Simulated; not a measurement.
# H_i (bond centre, by F) in BaLiF3 (Pm-3m), charge 0, part 2 of 2

Aim: the structure, spin and electronic states of H_i (bond centre, by F) in BaLiF3 (Pm-3m) with charge 0. The model is a cell of 80 host atoms with 1 H put in.

Plane-wave PAW DFT, PBEsol; relaxation and single points of a defect supercell.

So far: Starting point; Relaxation, PBEsol.

**3. Single point**

Level of this step: plane-wave PAW DFT, PBEsol; single point of a neutral defect supercell on the structure relaxed with PBEsol.

Defect states can disperse in a cell of this size, so the energy is taken again at a 2×2×2 shifted mesh, on the relaxed structure. This run also reports how far each state near the gap is spread, and the spin density at the nuclei.

The sampling is now a 2×2×2 shifted mesh.

Input file q0_M1.point/input.yaml:

```yaml
crystal:
  checkpoint: "../q0_M1.relax.run"
  host: checkpoint
basis:
  ecutwfc: 420
  xc_grid: 2
hamiltonian:
  xc: pbesol
kpoints:
  mp_grid: { grid: [2, 2, 2], shift: [0.5, 0.5, 0.5] }
magnetization:
  spin_polarized: true
  initial_magnetization: 1
  spin_locking: { lock_magnetization: hard }
scf:
  occupations: { method: fermi_dirac, width: 0.01 }
  max_iter: 80
output:
  forces: true
  eigenvalues: true
  charged_corrections:
    epsilon: 2.69
    static_epsilon: 15.66
    defect_position: [0.4375, 0.3125, 0.8125]
  eigenstates: { localisation: true }
  populations: true
  efg: {}
  band_densities: [{ bands: [v1, v1] }, { bands: [c1, c1] }]
  write_density: true
  write_potential: true
  volumetric_format: npy
  elf: true
checkpoint:
  read: "../q0_M1.relax.run"
  write: "../q0_M1.point.run"
  compress: false
  write_wavefunctions: false
  write_every: 100000
```

The run is started by

```console
$ dft run input.yaml --threads 4 --pin off --max-ram 7536MiB --backend cpu --events-out ev --progress --plain --runs-dir out
```

Numbers of over 12 decimals in the logs are rounded to 6 here.

The log of the run:

```text
[...]
crystal.checkpoint: the structure is that of <dir>, a `relax` run, at its step 20: its result, under pbesol at a charge of 0 e; 81 atoms read, 0 with a starting moment; crystal.structure_sha256 for this input is
Ba: output.efg is read without spin–orbit coupling, which moves field gradients at and beside such atoms by some per cent and up to a factor of two; PAW files take it under magnetization.noncollinear and magnetization.spin_orbit
[...]
Crystal: 81 atoms, lattice volume = 992.541 Å³
Basis set: ecut = 420 eV, 19579 PW (Γ), exchange–correlation on 150×150×150 points (8 copies of the dense FFT grid, shifted against one another)
Bands: 354, of which v1, the nominal top of the filled ones, is band 273 counted from 1 (272 counted from 0)
Symmetry: 1 space group operations
[...]
k-points: 4 of 8 (time reversal used)
[...]
Stability of the state it starts from, as read at its close in the collinear treatment: not read negative (Ritz values of 1 − χ₀K, real part plus size of imaginary part, from 0.95 to 0.97, by its mixing steps under no symmetry); [...]
Starting moments: Σ|m| = 1 μB on 81 of 81 sites; this step starts from the density that it was given
[...]
iter 1 solved again at ethr=2.74e-7 eV; its pass at ethr=3.10e-3 eV (dr2=1.49e-3 eV) is discarded
SCF iter   1: F=—  HF=-135631.047444 eV  |F-HF|=—  |Δ(HF+E_count)|=         —  Δρ=3.42e-4 (↑3.25e-4 ↓3.42e-4)  dr2=2.73e-3  dr2_m=2.99e-5  M=1.000 μB ∫|m|=1.038 μB  β_m=0.30  ethr=2.74e-7  ⟨swp⟩=8.5  Hψ=20813  notcnv=0  defer=8
eigensolver tolerance schedule calibrated: the retry pair's looser diagonalisation under-reported the residual by θ = 0.45 (0.11/decade); [...]
[...]
SCF iter   2: F=—  HF=-135631.046843 eV  |F-HF|=—  |Δ(HF+E_count)|=   6.01e-4  Δρ=1.79e-4 (↑1.70e-4 ↓1.79e-4)  dr2=6.48e-4  dr2_m=1.57e-5  M=1.000 μB ∫|m|=1.038 μB  β_m=0.42  ethr=2.74e-7  ⟨swp⟩=2.0  Hψ=4090  notcnv=0  defer=8
[...]
SCF iter   7: F=-135631.047891 eV  HF=-135631.047891 eV  |F-HF|=1.56e-8  |Δ(HF+E_count)|=   2.74e-8  Δρ=9.41e-7 (↑8.90e-7 ↓9.41e-7)  dr2=2.25e-8  dr2_m=8.64e-11  M=1.000 μB ∫|m|=1.038 μB  ethr=1.46e-11  ⟨swp⟩=7.0  Hψ=15346  notcnv=0
SCF 1 converged in 7 iterations: F = -135631.047891 eV  dr2 = 2.25e-8
[...]
SCF converged after 7 iterations
[...]
Magnetization: 1.0000 μB (273.0000 up, 272.0000 down)
Absolute magnetization: 1.0392 μB (∫|ρ↑−ρ↓|, with the PAW one-centre terms)
[...]
Per-site moments (μB) at R_I (Å): [(8.264325288291363e-5, 1.142268), (2.830537972689637e-5, 1.126081), (2.5518801607094148e-6, 0.813789), [... 78 left out ...]
Free energy (F): -135631.047891 eV
[...]
Internal energy: -135631.047891 eV  (E = F + TS)
E sigma→0 (E₀):  -135631.047891 eV
Fermi energy:    8.991296 (↑ 9.943902, ↓ 7.519544) eV
[...]
--- Forces (eV/Å), atoms counted from 1 ---
  atom   1  Ba     0.00159501    -0.00142686     0.00213111
  atom   2  Ba     0.00052510    -0.00004308     0.00311118
  [... 5 atoms left out ...]
  atom   8  F      0.00410657     0.00261481    -0.00456945
  [... 5 atoms left out ...]
  atom  14  Li    -0.00754498     0.00122192     0.00075171
  [... 11 atoms left out ...]
  atom  26  F     -0.00132618    -0.00238731    -0.00105136
  [... 13 atoms left out ...]
  atom  40  F      0.01077319    -0.00791789     0.00190950
  [... 8 atoms left out ...]
  atom  49  F     -0.00540976    -0.00109444    -0.00180334
  [... 2 atoms left out ...]
  atom  52  Ba     0.00286121    -0.00642128    -0.00731228
  atom  53  Li     0.00328354    -0.00059986     0.00038751
  [... 1 atom left out ...]
  atom  55  F      0.00037615     0.01979582     0.00073856
  [... 21 atoms left out ...]
  atom  77  F      0.00750334     0.00298805     0.00644031
  [... 3 atoms left out ...]
  atom  81  H     -0.00194848    -0.03145075    -0.00471717
  max |Σ_I F_I| component: 2.45e-5 eV/Å
--- PAW observables at the nuclei: V_zz in 10²¹ V/m², potentials from the cell's mean, atoms counted from 1 ---
  [... 14 lines on atoms farther from the defect left out ...]
  atom   8  F  V_zz =    -0.793520   η = 0.2858   by run symmetry: allowed
            electrostatic potential = -740.676867 V   contact ρ = 3108.960009 e/Å³   contact ρ_s (e/Å³): all electrons -0.001947, valence -0.001829
  [... 10 lines on atoms farther from the defect left out ...]
  atom  14  Li V_zz =    +0.053750   η = 0.1297   by run symmetry: allowed
[...]
atom  26  F  V_zz =    -0.863486   η = 0.4326   by run symmetry: allowed
[...]
atom  40  F  V_zz =    -0.808195   η = 0.6553   by run symmetry: allowed
[...]
atom  49  F  V_zz =    -0.985623   η = 0.5721   by run symmetry: allowed
[...]
atom  52  Ba V_zz =    -5.407009   η = 0.0629   by run symmetry: allowed
[...]
atom  53  Li V_zz =    +0.047208   η = 0.3367   by run symmetry: allowed
[...]
atom  55  F  V_zz =    +5.226130   η = 0.1295   by run symmetry: allowed
[...]
atom  77  F  V_zz =    -0.791077   η = 0.2829   by run symmetry: allowed
[...]
atom  81  H  V_zz =    +0.530441   η = 0.1972   by run symmetry: allowed
[...]
--- Band table (eV; the first three rows and the last of 8) ---
[...]
[... further k-points left out ...]
--- Löwdin populations: 81 sites ---
  site symbol       q [e]    m [muB]
     0     Ba      8.1571     0.0003
     1     Ba      8.1538     0.0000
  [... 5 atoms left out ...]
     7      F      7.7458     0.0003
  [... 5 atoms left out ...]
    13     Li      2.2994     0.0006
  [... 11 atoms left out ...]
    25      F      7.7465     0.0000
  [... 13 atoms left out ...]
    39      F      7.7305     0.0296
  [... 8 atoms left out ...]
    48      F      7.7467     0.0007
  [... 2 atoms left out ...]
    51     Ba      8.1541     0.0016
    52     Li      2.3001     0.0005
  [... 1 atom left out ...]
    54      F      7.6501     0.1335
  [... 21 atoms left out ...]
    76      F      7.7458     0.0004
  [... 3 atoms left out ...]
    80      H      1.1178     0.6760
  spilling = 0.008909 (of n_electrons = 545.000000)
--- Band densities, each state counted as filled ---
  window                                       electrons  max residual (eV)  cut levels
  bands: [v1, v1]                    1.000000 + 1.000000             2.2e-4           0
  bands: [c1, c1]                    1.000000 + 1.000000             1.6e-4           0
```

Wall time 4.4 min (4 threads of Arm Neoverse V2, shared host); peak memory 5.7 GiB; 17 min of CPU time.

The column dr2 measures how far the density is from self-consistency, as an energy; F and HF (Harris–Foulkes) agree once it is small.

Under PBEsol at a 2×2×2 shifted mesh the largest force component on this structure is 0.03 eV/Å.

States next to the filling edge at the first k-point, on the run's own zero (eigenstates.tsv). The participation number counts the atoms that a state is spread over, of 81; bands count from 0.

```tsv
spin	band	energy (eV)	occupation	participation	largest share on	share
down	266	4.935	1.00	36.3	F59	0.06
down	267	4.951	1.00	32.6	F49	0.08
down	268	4.966	1.00	35.3	F45	0.06
down	269	4.982	1.00	19.3	F35	0.10
down	270	5.047	1.00	47.1	F40	0.04
down	271	5.053	1.00	39.5	F60	0.06
down	272	9.978	0.00	3.2	H81	0.53
down	273	11.886	0.00	44.5	Ba31	0.04
down	274	12.059	0.00	43.9	Ba1	0.04
down	275	13.081	0.00	39.5	Ba62	0.05
down	276	13.097	0.00	38.9	Ba62	0.06
up	267	4.945	1.00	33.1	F49	0.07
up	268	4.956	1.00	37.6	F36	0.06
up	269	4.971	1.00	29.5	F59	0.08
up	270	5.041	1.00	48.8	F60	0.03
up	271	5.044	1.00	46.1	F59	0.04
up	272	7.957	1.00	3.1	H81	0.52
up	273	11.883	0.00	44.5	Ba31	0.04
up	274	12.011	0.00	43.5	Ba1	0.05
up	275	13.070	0.00	37.2	Ba62	0.07
up	276	13.086	0.00	40.1	Ba11	0.05
up	277	13.192	0.00	42.3	Ba12	0.05
```

Under PBEsol at the first k-point of a 2×2×2 shifted mesh, the highest filled state is spin up, spread over 3 of 81 atoms, and the lowest empty one, 2.02 eV above it, is spin down, spread over 3 of 81 atoms.

Valence electrons by atom (Löwdin), nearest atoms first, with the excess over far atoms of the same element, which can also hold differences between inequivalent host sites (the log counts sites from 0):

```tsv
atom	distance from the centre (Å)	electrons	excess
Li14	1.04	2.299	-0.007
F55	1.06	7.650	-0.096
H81	1.48	1.118	-
F77	2.21	7.746	0.000
F8	2.21	7.746	0.000
F40	2.25	7.730	-0.016
F49	2.30	7.747	0.000
Li53	2.98	2.300	-0.006
```

The largest moments in the atoms' spheres: H81 0.39, F55 0.13, F40 0.03, Ba71 0.03, Ba12 0.03, F59 0.03 μB.

Isotropic hyperfine couplings from the contact spin densities (Fermi contact term with core polarisation, no dipolar part), the largest:

```tsv
atom	isotope	distance from the centre (Å)	contact spin density (e/Å³)	A (MHz)
H81	1H	1.48	1.74	1149.9
F55	19F	1.06	1.64	1023.2
F40	19F	2.25	0.331	206.2
Ba71	137Ba	3.12	2.11	156.4
Ba12	137Ba	3.11	2.08	154.0
F59	19F	3.59	0.234	146.0
F65	19F	5.67	0.0361	22.5
F15	19F	5.67	0.0351	21.9
F36	19F	4.06	0.0147	9.2
Ba41	137Ba	3.02	0.106	7.8
```

Spin density in the ac plane at fractional y = 0.313, through the centre, with atoms of H within 0.45 Å of it.

Values in e/Å³, 13 rows by 16 columns, each cell a mean:
```
0.00 0.00 0.00 0.00 0.00 0.00 0.00 0.00 0.00 0.00 0.00 0.00 0.00 0.00 0.00 0.00
0.00 0.00 0.00 0.00 0.00 0.00 0.00 0.00 0.00 0.00 0.00 0.00 0.00 0.00 0.00 0.00
0.00 0.00 0.00 0.01 0.00 0.02 0.01 0.00 0.00 0.00 0.00 0.00 0.00 0.00 0.00 0.00
0.00 0.00 0.00 0.01 0.00 0.08 0.29 0.11 0.00 0.00 0.00 0.00 0.00 0.00 0.00 0.00
0.00 0.00 0.00 0.00 0.00 0.02 0.21 0.26 0.03 0.00 0.00 0.00 0.00 0.00 0.00 0.00
0.00 0.00 0.00 0.00 0.00 0.00 0.01 0.02 0.01 0.00 0.00 0.00 0.00 0.00 0.00 0.00
0.00 0.00 0.00 0.00 0.00 0.00 0.00 0.00 0.00 0.00 0.00 0.00 0.00 0.00 0.00 0.00
0.00 0.00 0.00 0.00 0.00 0.00 0.00 0.00 0.00 0.00 0.00 0.00 0.00 0.00 0.00 0.00
0.00 0.00 0.00 0.00 0.00 0.00 0.00 0.00 0.00 0.00 0.00 0.00 0.00 0.00 0.00 0.00
0.00 0.00 0.00 0.00 0.00 0.00 0.00 0.00 0.00 0.00 0.00 0.00 0.00 0.00 0.00 0.00
0.00 0.00 0.00 0.00 0.00 0.00 0.00 0.00 0.00 0.00 0.00 0.00 0.00 0.00 0.00 0.00
0.00 0.00 0.00 0.00 0.00 0.00 0.00 0.00 0.00 0.00 0.00 0.00 0.00 0.00 0.00 0.00
0.00 0.00 0.00 0.00 0.00 0.00 0.00 0.00 0.00 0.00 0.00 0.00 0.00 0.00 0.00 0.00
```
Columns run along a (11.2 Å), rows up along c (11.2 Å). Atoms in or near the plane, at fractional coordinates: H at (0.42, 0.68).

ELF in the ac plane at fractional y = 0.313, through the centre, with atoms of H within 0.45 Å of it. It is the smooth field of the valence electrons, not physical close to the nuclei.

Ten even steps from '0' (0.02) to '9' (0.99), each cell a mean:
```
7620057875101578741026787300378
7620014675100146641002576300036
2200000133001001210000122101101
0002554100000000000255310000000
2004888730000244200488874001454
6204888874133256520488788401677
7511688787369734541178778830378
6520268887459983221027888851036
2210014676215896100001477740001
0000011011000122000011001100110
1000255310002332000146530001454
6200267752003676410157774102677
7620057875001578740026887300378
7630014675100147751003576300026
2210000122001002320000123101101
0001454200000000000255310000000
2002788751003553101588873001454
6302787786103777510588787401577
7620588778611578741278778720378
7630158888720146641037888850036
2210003677510001210001467630001
0000010011001210000011001100110
1000145310004664100035520001454
6200267752004787510047774102677
```
Columns run along a (11.2 Å), rows up along c (11.2 Å). Atoms in or near the plane, at fractional coordinates: H at (0.42, 0.68).

Valence density in the ac plane at fractional y = 0.313, through the centre, with atoms of H within 0.45 Å of it. It is the smooth field of the valence electrons, not physical close to the nuclei.

Ten even steps from '_' (0.0 e/Å³) to '@' (2.3 e/Å³), each cell a mean:
```
**::______..++%%++..______::**@@++..______::##%%--______..--%%
--..________..----..________..::::..________..--::..______..::
________________________..____________________________....____
________....____________________________....__________________
______..::----::____________....______..::----::..______......
::____..--++++==--..________..::..____..--++++++--..____..++**
**::____..==++++==::__..::::..::::..____..==++++++--____..--%%
--..______..--====::..__::--::..__________::==++==--..______::
______________......______....______________..::::..__________
______________________________________________________________
__________......__________....____________....__________......
--________::****::________::==--..______..==##==..______..++**
##::______..++%%++..______..++##==..______--%%%%--______..--%%
--::________..::--..________..--::..________::--::..______..::
________________________..____________________________....____
__________....__________________________....__________________
________..--==--..________......______..::==--::________......
--______::==++++==::______--**++..____..--++++++--..____..++**
##::____..--++++++==..____..++%%==..____::==++++++::______--%%
--::______..--==++==..______..--::..______::==++==::________::
______________..::::..______________________....::..__________
______________________________________________________________
__________......________..::--..__________....__________......
--________::++++::______..==@@%%::______..==**==..______..++**
```
Columns run along a (11.2 Å), rows up along c (11.2 Å). Atoms in or near the plane, at fractional coordinates: H at (0.42, 0.68).

From the caveats of place-levels on the PBEsol run of this state at a 2×2×2 shifted mesh, each cut to its opening words:

- charge 0 (1 μB): its displacements don't fall off away from the defect: farther atoms stand 0.027 Å off the host's places

**4. Results**

```
charge                                                                 : 0
total moment                                                           : 1.00 μB, locked in the input
energy gained in the first finished relaxation of this state as set up : 5.92 eV, from the start as set up
largest displacement from the places given at the start                : 1.49 Å
neighbours of H81                                                      : F 1.57, F 2.16, F 2.25, Li 2.29, Ba 2.31, Ba 2.31 Å
highest filled state at the first k-point                              : spin up, spread over 3 of 81 atoms
lowest empty state at the first k-point                                : 2.02 eV above it, spin down, spread over 3 of 81 atoms
largest moment in an atom's sphere                                     : 0.39 μB on H81
largest contact hyperfine coupling                                     : 1150 MHz (1H, H81)
```

At charge 0 the cell relaxes by 5.92 eV from its start (a figure that depends in part on that start) in its first finished relaxation; after the last one (PBEsol) atoms stand up to 1.49 Å from the places given at the start; at the first k-point the highest filled state is spread over 3 of 81 atoms and the lowest empty one lies 2.02 eV above it. place-levels (PBEsol) holds charge 0 at 1 μB, and puts (+1/0) at 5.75 eV (no change of the lowest state) and (0/−1) at 4.29 eV (no change of the lowest state) above the valence top, with a gap of 6.62 eV. The energy fell by 5.921 eV from the randomly displaced start; against the sites as typed, H81 ends farthest off, by 1.49 Å, once the mean shift is taken out. H81 ends 1.48 Å from where it was put, so the defect's name tells the start alone. What this leaves open: PBEsol makes the gap too small and tends to spread out bound carriers; spin–orbit coupling, which can matter with heavy atoms, is left out.

[Logs are printed without paths, hosts, clocks, repeated set-up lines and the standing remarks that a program may print on its own settings, such as how far it seeks lower states.]

[Hosts, paths, dates, database ids (printed as entryN), source tags and the programs' standing remarks are cut or masked in the printed files.]

[A defect's name tells the site on which it was built; relaxed atoms can leave that site.]

[For some hosts the program warned that the k-mesh of the response run may be too coarse for force constants and the static dielectric constant; such warnings are not shown here.]
